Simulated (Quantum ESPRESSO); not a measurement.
## Band extrema and thermoelectric coefficients of NaHO

How do electrons and holes move in NaHO? Find the band edges, their curvature and the transport coefficients against doping.

Method: DFT PBEsol, scalar-relativistic, plane waves, GBRV ultrasoft pseudopotentials, in Quantum ESPRESSO 7.5.

### Step 1. Starting point

It takes space group R3m (No. 160, trigonal). The conventional cell has a = 3.811 Å, b = 3.811 Å, c = 7.622 Å, α = 90.00°, β = 90.00°, γ = 120.00°. Nearest to Na lie 3 H at 2.26 Å and 6 O at 2.44 to 2.65 Å. H has 1 O at 0.97 Å and 3 Na at 2.26 Å nearest. Nearest to O lie 1 H at 0.97 Å and 6 Na at 2.44 to 2.65 Å. Farther neighbours and most contacts between anions are not listed.

### Step 2. A first look on a coarse mesh

A cheap first run: it tells metal from semiconductor and sets the mesh and the occupations of what follows.

The input, probe.in:

```
&CONTROL
  calculation = 'scf'
  prefix      = 'x'
  outdir      = './tmp'
  pseudo_dir  = './pseudo'
  tprnfor     = .true.
  tstress     = .true.
  verbosity   = 'high'
/
&SYSTEM
  ibrav       = 0
  nat         = 3
  ntyp        = 3
  ecutwfc     = 45.0
  ecutrho     = 270.0
  occupations = 'smearing'
  smearing    = 'gaussian'
  degauss     = 0.01
/
&ELECTRONS
  conv_thr         = 1.0d-07
  mixing_beta      = 0.7
  electron_maxstep = 100
/
ATOMIC_SPECIES
 Na     22.9898  Na.upf
 H       1.0080  H.upf
 O      15.9990  O.upf
CELL_PARAMETERS angstrom
     1.905653039    1.100229295    2.540512000
    -1.905653039    1.100229295    2.540512000
     0.000000000   -2.200458591    2.540512000
ATOMIC_POSITIONS crystal
 Na     0.014030000   0.014030000   0.014030000
 H      0.613306000   0.613306000   0.613306000
 O      0.485869000   0.485869000   0.485869000
K_POINTS automatic
 6 6 6 0 0 0
```

On the command line:

```console
OMP_NUM_THREADS=1 mpirun -n 4 pw.x -nk 4 -in probe.in > probe.out
```

The log of the run:

```text
Program PWSCF v.7.5

     This program is part of the open-source Quantum ESPRESSO suite
     for quantum simulation of materials; please cite
         "P. Giannozzi et al., J. Phys.:Condens. Matter 21 395502 (2009);
         "P. Giannozzi et al., J. Phys.:Condens. Matter 29 465901 (2017);
         "P. Giannozzi et al., J. Chem. Phys. 152 154105 (2020);
     in publications or presentations arising from this work. More details at

     Message from routine setup:
     using ibrav=0 with symmetry is DISCOURAGED, use correct ibrav instead

     G-vector sticks info
     --------------------
     sticks:   dense  smooth     PW     G-vecs:    dense   smooth      PW
     Sum         813     541    173                16213     8817    1619

     Using Slab Decomposition

     bravais-lattice index     =            0
     lattice parameter (alat)  =       6.3513  a.u.
     unit-cell volume          =     215.6732 (a.u.)^3
     number of atoms/cell      =            3
     number of atomic types    =            3
     number of electrons       =        16.00
     number of Kohn-Sham states=           12
     kinetic-energy cutoff     =      45.0000  Ry
     charge density cutoff     =     270.0000  Ry
     scf convergence threshold =      1.0E-07
     mixing beta               =       0.7000
     number of iterations used =            8  plain     mixing
     Exchange-correlation= SLA  PW   PSX  PSC
                           (   1   4  10   8   0   0   0)

     celldm(1)=   6.351341  celldm(2)=   0.000000  celldm(3)=   0.000000
     celldm(4)=   0.000000  celldm(5)=   0.000000  celldm(6)=   0.000000

     crystal axes: (cart. coord. in units of alat)
               a(1) = (   0.566992   0.327353   0.755883 )
               a(2) = (  -0.566992   0.327353   0.755883 )
               a(3) = (   0.000000  -0.654706   0.755883 )

     reciprocal axes: (cart. coord. in units 2 pi/alat)
               b(1) = (  0.881846  0.509134  0.440985 )
               b(2) = ( -0.881846  0.509134  0.440985 )
               b(3) = (  0.000000 -1.018268  0.440985 )

     PseudoPot. # 1 for Na read from file:
     ./pseudo/Na.upf
     Pseudo is Ultrasoft, Zval =  9.0
     Using radial grid of  819 points,  5 beta functions with:
                l(1) =   0
                l(2) =   0
                l(3) =   1
                l(4) =   1
                l(5) =   2
     Q(r) pseudized with  8 coefficients,  rinner =    1.250   1.250   1.250
                                                       1.250   1.250

     PseudoPot. # 2 for H  read from file:
     ./pseudo/H.upf
     Pseudo is Ultrasoft, Zval =  1.0
     Using radial grid of  615 points,  2 beta functions with:
                l(1) =   0
                l(2) =   0
     Q(r) pseudized with  8 coefficients,  rinner =    0.700

     PseudoPot. # 3 for O  read from file:
     ./pseudo/O.upf
     Pseudo is Ultrasoft + core correction, Zval =  6.0
     Using radial grid of  737 points,  5 beta functions with:
                l(1) =   0
                l(2) =   0
                l(3) =   1
                l(4) =   1
                l(5) =   2
     Q(r) pseudized with  8 coefficients,  rinner =    0.900   0.900   0.900
                                                       0.900   0.900

     atomic species   valence    mass     pseudopotential
     Na                9.00    22.98980     Na( 1.00)
     H                 1.00     1.00800     H ( 1.00)
     O                 6.00    15.99900     O ( 1.00)

      6 Sym. Ops. (no inversion) found

                                    s                        frac. trans.

      isym =  1     identity

 cryst.   s( 1) = (     1          0          0      )
                  (     0          1          0      )
                  (     0          0          1      )

 cart.    s( 1) = (  1.0000000 -0.0000000 -0.0000000 )
                  (  0.0000000  1.0000000 -0.0000000 )
                  ( -0.0000000 -0.0000000  1.0000000 )

      isym =  2     120 deg rotation - cryst. axis [0,0,1]

 cryst.   s( 2) = (     0          1          0      )
                  (     0          0          1      )
                  (     1          0          0      )

 cart.    s( 2) = ( -0.5000000 -0.8660254 -0.0000000 )
                  (  0.8660254 -0.5000000 -0.0000000 )
                  ( -0.0000000  0.0000000  1.0000000 )

      isym =  3     120 deg rotation - cryst. axis [0,0,-1]

 cryst.   s( 3) = (     0          0          1      )
                  (     1          0          0      )
                  (     0          1          0      )

 cart.    s( 3) = ( -0.5000000  0.8660254  0.0000000 )
                  ( -0.8660254 -0.5000000 -0.0000000 )
                  (  0.0000000 -0.0000000  1.0000000 )

      isym =  4     inv. 180 deg rotation - cart. axis [1,0,0]

 cryst.   s( 4) = (     0          1          0      )
                  (     1          0          0      )
                  (     0          0          1      )

 cart.    s( 4) = ( -1.0000000 -0.0000000 -0.0000000 )
                  ( -0.0000000  1.0000000 -0.0000000 )
                  (  0.0000000 -0.0000000  1.0000000 )

      isym =  5     inv. 180 deg rotation - cryst. axis [0,1,0]

 cryst.   s( 5) = (     1          0          0      )
                  (     0          0          1      )
                  (     0          1          0      )

 cart.    s( 5) = (  0.5000000  0.8660254  0.0000000 )
                  (  0.8660254 -0.5000000 -0.0000000 )
                  ( -0.0000000 -0.0000000  1.0000000 )

      isym =  6     inv. 180 deg rotation - cryst. axis [1,1,0]

 cryst.   s( 6) = (     0          0          1      )
                  (     0          1          0      )
                  (     1          0          0      )

 cart.    s( 6) = (  0.5000000 -0.8660254 -0.0000000 )
                  ( -0.8660254 -0.5000000 -0.0000000 )
                  (  0.0000000  0.0000000  1.0000000 )

   Cartesian axes

     site n.     atom                  positions (alat units)
         1        Na     tau(   1) = (   0.0000000  -0.0000000   0.0318151  )
         2        H      tau(   2) = (  -0.0000000  -0.0000000   1.3907631  )
         3        O      tau(   3) = (   0.0000000  -0.0000000   1.1017806  )

   Crystallographic axes

     site n.     atom                  positions (cryst. coord.)
         1        Na     tau(   1) = (  0.0140300  0.0140300  0.0140300  )
         2        H      tau(   2) = (  0.6133060  0.6133060  0.6133060  )
         3        O      tau(   3) = (  0.4858690  0.4858690  0.4858690  )

[...]
occupation numbers
[...]
k = 0.0000 0.6788-0.0735 (  1100 PWs)   bands (ev):

[...]
occupation numbers
[...]
k = 0.0000 0.5091 0.0000 (  1100 PWs)   bands (ev):

[...]
k = 0.0000 0.3394 0.0735 (  1088 PWs)   bands (ev):

[...]
k =-0.1470-0.0849 0.3675 (  1101 PWs)   bands (ev):

[...]
k =-0.1470 0.7637 0.0000 (  1105 PWs)   bands (ev):

[...]
k =-0.1470 0.5940 0.0735 (  1096 PWs)   bands (ev):

[...]
k =-0.1470 0.4243 0.1470 (  1102 PWs)   bands (ev):

[...]
k = 0.5879 0.3394-0.3675 (  1095 PWs)   bands (ev):

[...]
k = 0.5879 0.1697-0.2940 (  1091 PWs)   bands (ev):

[...]
k = 0.5879-0.0000-0.2205 (  1092 PWs)   bands (ev):

[...]
occupation numbers
[...]
k = 0.4409 0.2546-0.2205 (  1094 PWs)   bands (ev):

[...]
occupation numbers
[...]
k = 0.0000-0.0000 0.4410 (  1117 PWs)   bands (ev):

[...]
occupation numbers
[...]
k = 0.0000 0.8486 0.0735 (  1107 PWs)   bands (ev):

[...]
occupation numbers
[...]
k = 0.0000 0.6788 0.1470 (  1101 PWs)   bands (ev):

   -47.4492 -19.5916 -19.5721 -19.5491 -15.1312  -3.1023   0.4076   0.9615
     9.6370  11.1819  12.3627  15.1663

     occupation numbers
     1.0000   1.0000   1.0000   1.0000   1.0000   1.0000   1.0000   1.0000
     0.0000   0.0000   0.0000   0.0000

          k = 0.7349 0.4243-0.2940 (  1100 PWs)   bands (ev):

   -47.4484 -19.6150 -19.5524 -19.5506 -15.0816  -3.4463   0.8691   0.9025
     9.0037  11.1800  13.5152  14.8489

     occupation numbers
     1.0000   1.0000   1.0000   1.0000   1.0000   1.0000   1.0000   1.0000
     0.0000   0.0000   0.0000   0.0000

          k = 0.7349 0.2546-0.2205 (  1098 PWs)   bands (ev):

   -47.4487 -19.5963 -19.5616 -19.5581 -15.1079  -3.2482   0.6414   0.8207
     9.5905  11.4694  12.4163  14.3420

     occupation numbers
     1.0000   1.0000   1.0000   1.0000   1.0000   1.0000   1.0000   1.0000
     0.0000   0.0000   0.0000   0.0000

          k = 0.0000 0.0000-0.6615 (  1108 PWs)   bands (ev):

   -47.4480 -19.6290 -19.5481 -19.5481 -15.0440  -3.6107   0.9632   0.9632
     8.6197  11.3251  14.6526  14.6526

     occupation numbers
     1.0000   1.0000   1.0000   1.0000   1.0000   1.0000   1.0000   1.0000
     0.0000   0.0000   0.0000   0.0000

     the Fermi energy is     3.3594 ev

!    total energy              =    -128.67734454 Ry
     estimated scf accuracy    <       0.00000004 Ry
     smearing contrib. (-TS)   =      -0.00000000 Ry
     internal energy E=F+TS    =    -128.67734454 Ry

     The total energy is F=E-TS. E is the sum of the following terms:
     one-electron contribution =     -83.75451652 Ry
     hartree contribution      =      47.17115455 Ry
     xc contribution           =     -22.08923354 Ry
     ewald contribution        =     -70.00474903 Ry

     convergence has been achieved in   7 iterations

     Forces acting on atoms (cartesian axes, Ry/au):

     atom    1 type  1   force =    -0.00000000   -0.00000000    0.00303436
     atom    2 type  2   force =    -0.00000000   -0.00000000    0.02417895
     atom    3 type  3   force =    -0.00000000   -0.00000000   -0.02721331
     The non-local contrib.  to forces
     atom    1 type  1   force =     0.00000000    0.00000000   -0.17408619
     atom    2 type  2   force =    -0.00000000   -0.00000000   -0.23086530
     atom    3 type  3   force =    -0.00000000    0.00000000    1.49348138
     The ionic contribution  to forces
     atom    1 type  1   force =    -0.00000000    0.00000000   -0.29220357
     atom    2 type  2   force =    -0.00000000   -0.00000000    2.90785474
     atom    3 type  3   force =     0.00000000   -0.00000000   -2.61565117
     The local contribution  to forces
     atom    1 type  1   force =    -0.00000000    0.00000000    0.46929664
     atom    2 type  2   force =     0.00000000    0.00000000   -2.65274880
     atom    3 type  3   force =    -0.00000000    0.00000000    1.10161139
     The core correction contribution to forces
     atom    1 type  1   force =     0.00000000    0.00000000    0.00000000
     atom    2 type  2   force =     0.00000000    0.00000000    0.00000000
     atom    3 type  3   force =    -0.00000000    0.00000000   -0.00668213
     The Hubbard contrib.    to forces
     atom    1 type  1   force =     0.00000000    0.00000000    0.00000000
     atom    2 type  2   force =     0.00000000    0.00000000    0.00000000
     atom    3 type  3   force =     0.00000000    0.00000000    0.00000000
     The SCF correction term to forces
     atom    1 type  1   force =    -0.00000000   -0.00000000    0.00005668
     atom    2 type  2   force =    -0.00000000    0.00000000   -0.00003248
     atom    3 type  3   force =     0.00000000    0.00000000    0.00005643

     Total force =     0.036529     Total SCF correction =     0.000086

     Computing stress (Cartesian axis) and pressure

          total   stress  (Ry/bohr**3)                   (kbar)     P=      -10.51
  -0.00014411  -0.00000000  -0.00000000          -21.20       -0.00       -0.00
  -0.00000000  -0.00014411  -0.00000000           -0.00      -21.20       -0.00
  -0.00000000  -0.00000000   0.00007394           -0.00       -0.00       10.88

     kinetic stress (kbar)  15299.98      0.00      0.00
                                0.00  15299.98      0.00
                                0.00      0.00  14225.06

     local   stress (kbar)  21153.04     -0.00     -0.00
                               -0.00  21153.04      0.00
                               -0.00      0.00  22842.73

     nonloc. stress (kbar) -26650.99      0.00      0.00
                                0.00 -26650.99     -0.00
                               -0.00     -0.00 -26843.47

     hartree stress (kbar)  11161.50      0.00     -0.00
                                0.00  11161.50     -0.00
                               -0.00     -0.00   9851.21

     exc-cor stress (kbar)  -4578.87      0.00      0.00
                                0.00  -4578.87     -0.00
                                0.00     -0.00  -4574.70

     corecor stress (kbar)   -185.27      0.00     -0.00
                                0.00   -185.27      0.00
                               -0.00      0.00   -182.70

     ewald   stress (kbar) -16220.59      0.00     -0.00
                                0.00 -16220.59     -0.00
                               -0.00     -0.00 -15307.24

     hubbard stress (kbar)      0.00      0.00      0.00
                                0.00      0.00      0.00
                                0.00      0.00      0.00

     DFT-D   stress (kbar)      0.00      0.00      0.00
[...]
XDM     stress (kbar)      0.00      0.00      0.00
[...]
dft-nl  stress (kbar)      0.00      0.00      0.00
                                0.00      0.00      0.00
                                0.00      0.00      0.00

     TS-vdW  stress (kbar)      0.00      0.00      0.00
                                0.00      0.00      0.00
                                0.00      0.00      0.00

     MDB     stress (kbar)      0.00      0.00      0.00
                                0.00      0.00      0.00
                                0.00      0.00      0.00

     3D-RISM stress (kbar)      0.00      0.00      0.00
                                0.00      0.00      0.00
                                0.00      0.00      0.00

     Writing all to output data dir ./tmp/x.save/ :
     XML data file, charge density, pseudopotentials, collected wavefunctions

   JOB DONE.
```

Wall time 2.2 s (4 MPI ranks of Arm Neoverse V2, shared host); peak memory 0.08 GiB; 8.4 s of CPU time.

A gap read on the k-mesh alone can miss the band edges.

Numbers from this step:

```yaml
free_energy: -1750.7445 eV
energy_per_atom: -583.5815 eV
volume_per_atom: 10.65 Å³
pressure: -1.051 GPa
gap_on_the_ground_state_mesh: 3.206 eV
```

Force by atom:

```csv
atom,x (eV/Å),y (eV/Å),z (eV/Å),size
Na1,0.000,0.000,0.078,0.078
H2,0.000,0.000,0.622,0.622
O3,0.000,0.000,-0.700,0.700
```

The cell starts stretched (-1.1 GPa), and the mesh shows a gap of 3.21 eV.

(Continued in part 2 of 5.)

[Launcher and loader lines and one remark on files are left out of these logs.]

[Logs are printed without paths, hosts, clocks, repeated set-up lines and the standing remarks that a program may print on its own settings, such as how far it seeks lower states.]

[Hosts, paths, dates, database ids (printed as entryN), source tags and the programs' standing remarks are cut or masked in the printed files.]
